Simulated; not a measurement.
# InP (F-43m): modes against biaxial strain in the (001) plane, part 3 of 3

Aim: how do the optical modes of InP (F-43m) shift and split under this strain?

DFT PBE, scalar-relativistic, plane waves, PAW; PAW set soft_1.

So far, mean high-frequency dielectric constant: step 5 (modes at rest) 11.9.

The database entry behind the starting cell differs from later determinations by our own check (0.1 to 0.3 % short, probably kX units), so it need not match the best structure at ambient conditions.

In doubt: the program warns that the response may not be converged on this k-mesh (step 9), which bears on the force constants and all frequencies.

## 9. Zone-centre modes of the member: biaxial strain of -4 % in the (001) plane

The zone-centre modes follow for biaxial strain of -4 % in the (001) plane, with the response to a field.

The input, input.yaml:

```yaml
crystal:
  lattice:
    - [0.0, 2.8606653719, 3.102904498]
    - [2.8606653719, 0.0, 3.102904498]
    - [2.8606653719, 2.8606653719, 0.0]
  atoms:
    - { symbol: P, position: [0.75, 0.75, 0.75] }
    - { symbol: In, position: [0.0, 0.0, 0.0] }
kpoints:
  mp_grid: { grid: [20, 20, 20] }
hamiltonian:
  xc: pbe
  pseudopotentials: { kind: paw, paw: { folder: soft_1 } }
scf:
  occupations: { method: fixed }
output:
  eigenvalues: true
phonons:
  method: dfpt
  dielectric: true
  rigid_motions: translations
```

The run is started by

```console
$ dft run input.yaml --threads 4 --pin off --max-ram 10240MiB --backend cpu --events-out ev --progress --plain --runs-dir out
```

Numbers of over 12 decimals in the logs are rounded to 6 here.

Output:

```text
[...]
Crystal: 2 atoms, lattice volume = 50.785 Å³
Basis set: ecut = 420 eV, 975 PW (Γ), exchange–correlation on 60×60×60 points (8 copies of the dense FFT grid, shifted against one another)
Bands: 13, of which v1, the nominal top of the filled ones, is band 9 counted from 1 (8 counted from 0)
Symmetry: 8 space group operations
k-points: 4004 of 8000 (irreducible under 1 space group operation, time reversal used)
[...]
optical modes at Γ + LO–TO along q̂ = [1.0000, 0.0000, 0.0000]:
      ω (cm⁻¹)  modes    IR ((D/Å)²/amu)
[...]
optical modes at Γ + LO–TO along q̂ = [0.0000, 1.0000, 0.0000]:
      ω (cm⁻¹)  modes    IR ((D/Å)²/amu)
[...]
304.88      1             7.2878
        327.59      1             5.7223
  optical modes at Γ + LO–TO along q̂ = [0.0000, 0.0000, 1.0000]:
      ω (cm⁻¹)  modes    IR ((D/Å)²/amu)
        293.63      2            11.4445
        345.62      1             7.2878
[key lines of the parts left out:]
SCF converged after 8 iterations
Free energy (F): -6354.028431 eV
Fermi energy:    7.056220 eV
```

The job ended after 9.2 min (4 threads of Arm Neoverse V2, shared host; peak memory 7.9 GiB).

This step gave:

| Item | Value |
| --- | --- |
| sum-rule residual before enforcement | 1.47e-4 eV/Å² |
| miss of the charge sum rule | 0.003018 e |
| estimated error of the dielectric tensor | 0.03567 |
| estimated error of the Born charges | 0.01642 e |
| highest optical mode at the zone centre (no LO-TO term) | 304.9 cm⁻¹ |
| lowest optical zone-centre mode | 293.6 cm⁻¹ |
| mean high-frequency dielectric constant | 11.44 |
| largest Born charge (third of the trace) | -2.565 e |
| mean static dielectric constant | 14.40 |
| top of the zone-centre spectrum with the field | 345.6 cm⁻¹ |

Without the LO-TO term. Patterns of degenerate modes are one choice out of their space. The modes at Γ (shares of kinetic energy by element, %):

| mode | frequency (cm⁻¹) | symmetry | P % | In % |
| --- | --- | --- | --- | --- |
| 1 | 0.0 | acoustic | 21 | 79 |
| 2 | 0.0 | acoustic | 21 | 79 |
| 3 | 0.0 | acoustic | 21 | 79 |
| 4 | 293.6 | E | 79 | 21 |
| 5 | 293.6 | E | 79 | 21 |
| 6 | 304.9 | B2 | 79 | 21 |

Transverse modes. Infrared lines, with heights relative to the strongest:

```csv
position (cm⁻¹),label,relative intensity
294,E,100
305,B2,64
```

Without the LO-TO term the lowest optical mode is real, 294 cm⁻¹, and the highest lies at 304.9 cm⁻¹.

The log warns of the k mesh: “the force constants stand on the 20×20×20 k-mesh, whose period is 10.23 times the interband length at k = (0.0000, 0.0000, 0.0000), direct gap 0.485 eV, under 14: take them and everything formed from them as unconverged”. So the frequencies of this run count as unconverged too.

## 10. All members side by side

The members are set side by side, also those not shown above.

Stress is positive in compression; energies are extrapolated to zero smearing, and E0 is that at rest; the axis is the normal of the plane; members with a gap under 0.05 eV are left out; the edges not held and the atoms are relaxed in each cell. State of the crystal along the series:

| strain (%) | in-plane stress (GPa) | free strain along [001] (%) | E - E0 (meV/atom) | gap on mesh (eV) | ε∞ along the axis | ε∞ across the axis, mean | ε0 along the axis | ε0 across the axis, mean | largest Born charge in size, a third of the trace (e) | top mode with the field, highest of q along x, y and z (cm⁻¹) |
| --- | --- | --- | --- | --- | --- | --- | --- | --- | --- | --- |
| -4 | 3.823 | 4.129 | 24.27 | 0.4854 | 11.55 | 11.39 | 14.84 | 14.18 | 2.565 | 345.6 |
| -3 | 2.781 | 3.114 | 13.38 | 0.4821 | 11.52 | 11.45 | 14.79 | 14.31 | 2.571 | 339.3 |
| -2 | 1.799 | 2.089 | 5.832 | 0.473 | 11.55 | 11.55 | 14.8 | 14.51 | 2.58 | 333 |
| -1 | 0.8741 | 1.053 | 1.433 | 0.459 | 11.66 | 11.69 | 14.89 | 14.76 | 2.592 | 326.6 |
| 0 | 0.006793 | 0 | 0 | 0.4409 | 11.88 | 11.88 | 15.08 | 15.08 | 2.604 | 320.1 |
| 1 | -0.813 | -1.057 | 1.353 | 0.3286 | 12.26 | 12.12 | 15.44 | 15.47 | 2.621 | 317.6 |
| 2 | -1.584 | -2.128 | 5.321 | 0.2193 | 12.96 | 12.43 | 16.12 | 15.95 | 2.639 | 314.8 |
| 3 | -2.304 | -3.222 | 11.73 | 0.1133 | - | - | - | - | - | - |

Without the LO-TO term; optical modes are counted from below at rest and tracked from member to member by their patterns, and modes that stay within 0.3 cm⁻¹ of each other stand once; labels, where given, are those at rest; members with a gap under 0.05 eV are left out; the edges not held and the atoms are relaxed in each cell. Optical modes along the series:

```csv
strain (%),"optical mode 1 T2, singlet (cm⁻¹)","optical mode 2 T2, doublet (cm⁻¹)"
-4,304.9,293.6
-3,299.5,291.6
-2,294.2,289.4
-1,289.1,286.9
0,284.1,284.1
1,279.3,281.1
2,274.6,277.8
3,270,274.3
```

Value and slope at zero strain of a cubic (a lower polynomial where under five rows exist) through the rows within 2 % of rest. Slopes at rest:

```csv
mode,frequency (cm⁻¹),shift per percent of strain (cm⁻¹),shift per GPa of compressive stress (cm⁻¹)
"optical mode 1 T2, singlet",284.1,-4.9,5.81
"optical mode 2 T2, doublet",284.1,-2.89,3.43
```

## 11. Results

```yaml
members: 8
highest_optical_mode_at_the_zone_centre_no_lo_to_term_at_rest: 284.1 cm⁻¹
biaxial_modulus_in_the_001_plane: 84.3 GPa
optical_mode_1_t2_singlet_shift_per_percent: -4.90 cm⁻¹
optical_mode_2_t2_doublet_shift_per_percent: -2.89 cm⁻¹
```

In words: The stress changes by 0.84 GPa for each percent, a biaxial modulus of 84 GPa in the (001) plane. For each percent the free edge responds with -1.06 %. The strain lowers the symmetry: the level at 284.1 cm⁻¹ splits, into 304.9 and 293.6 cm⁻¹ at -4 %. The fastest shift in the table of slopes is -4.9 cm⁻¹ for each percent (optical mode 1 T2, singlet), or 5.8 cm⁻¹ for each GPa of compressive stress. For small strain, the measured shift of a line that Raman or infrared light can see, divided by its slope, estimates the stress, if the state of stress is of this kind. For infrared-active modes these slopes hold for the transverse lines; longitudinal ones carry the field and shift otherwise. The gap on the mesh falls to 0.11 eV within the series; members under 0.15 eV ran without the field response. At strain (%) 4 the gap on the mesh is under 0.05 eV, where mesh and smearing no longer suit, so this member is left out. With the field response the log warns that the k mesh is coarse for the force constants too, so the frequencies are to be taken as unconverged. These are harmonic frequencies at zero temperature: anharmonic shifts, linewidths and thermal expansion are left out. Only the zone centre was solved, so an instability at another wavevector cannot show here.

[Logs are printed without paths, hosts, clocks, repeated set-up lines and the standing remarks that a program may print on its own settings, such as how far it seeks lower states.]

[Hosts, paths, dates, database ids (printed as entryN), source tags and the programs' standing remarks are cut or masked in the printed files.]
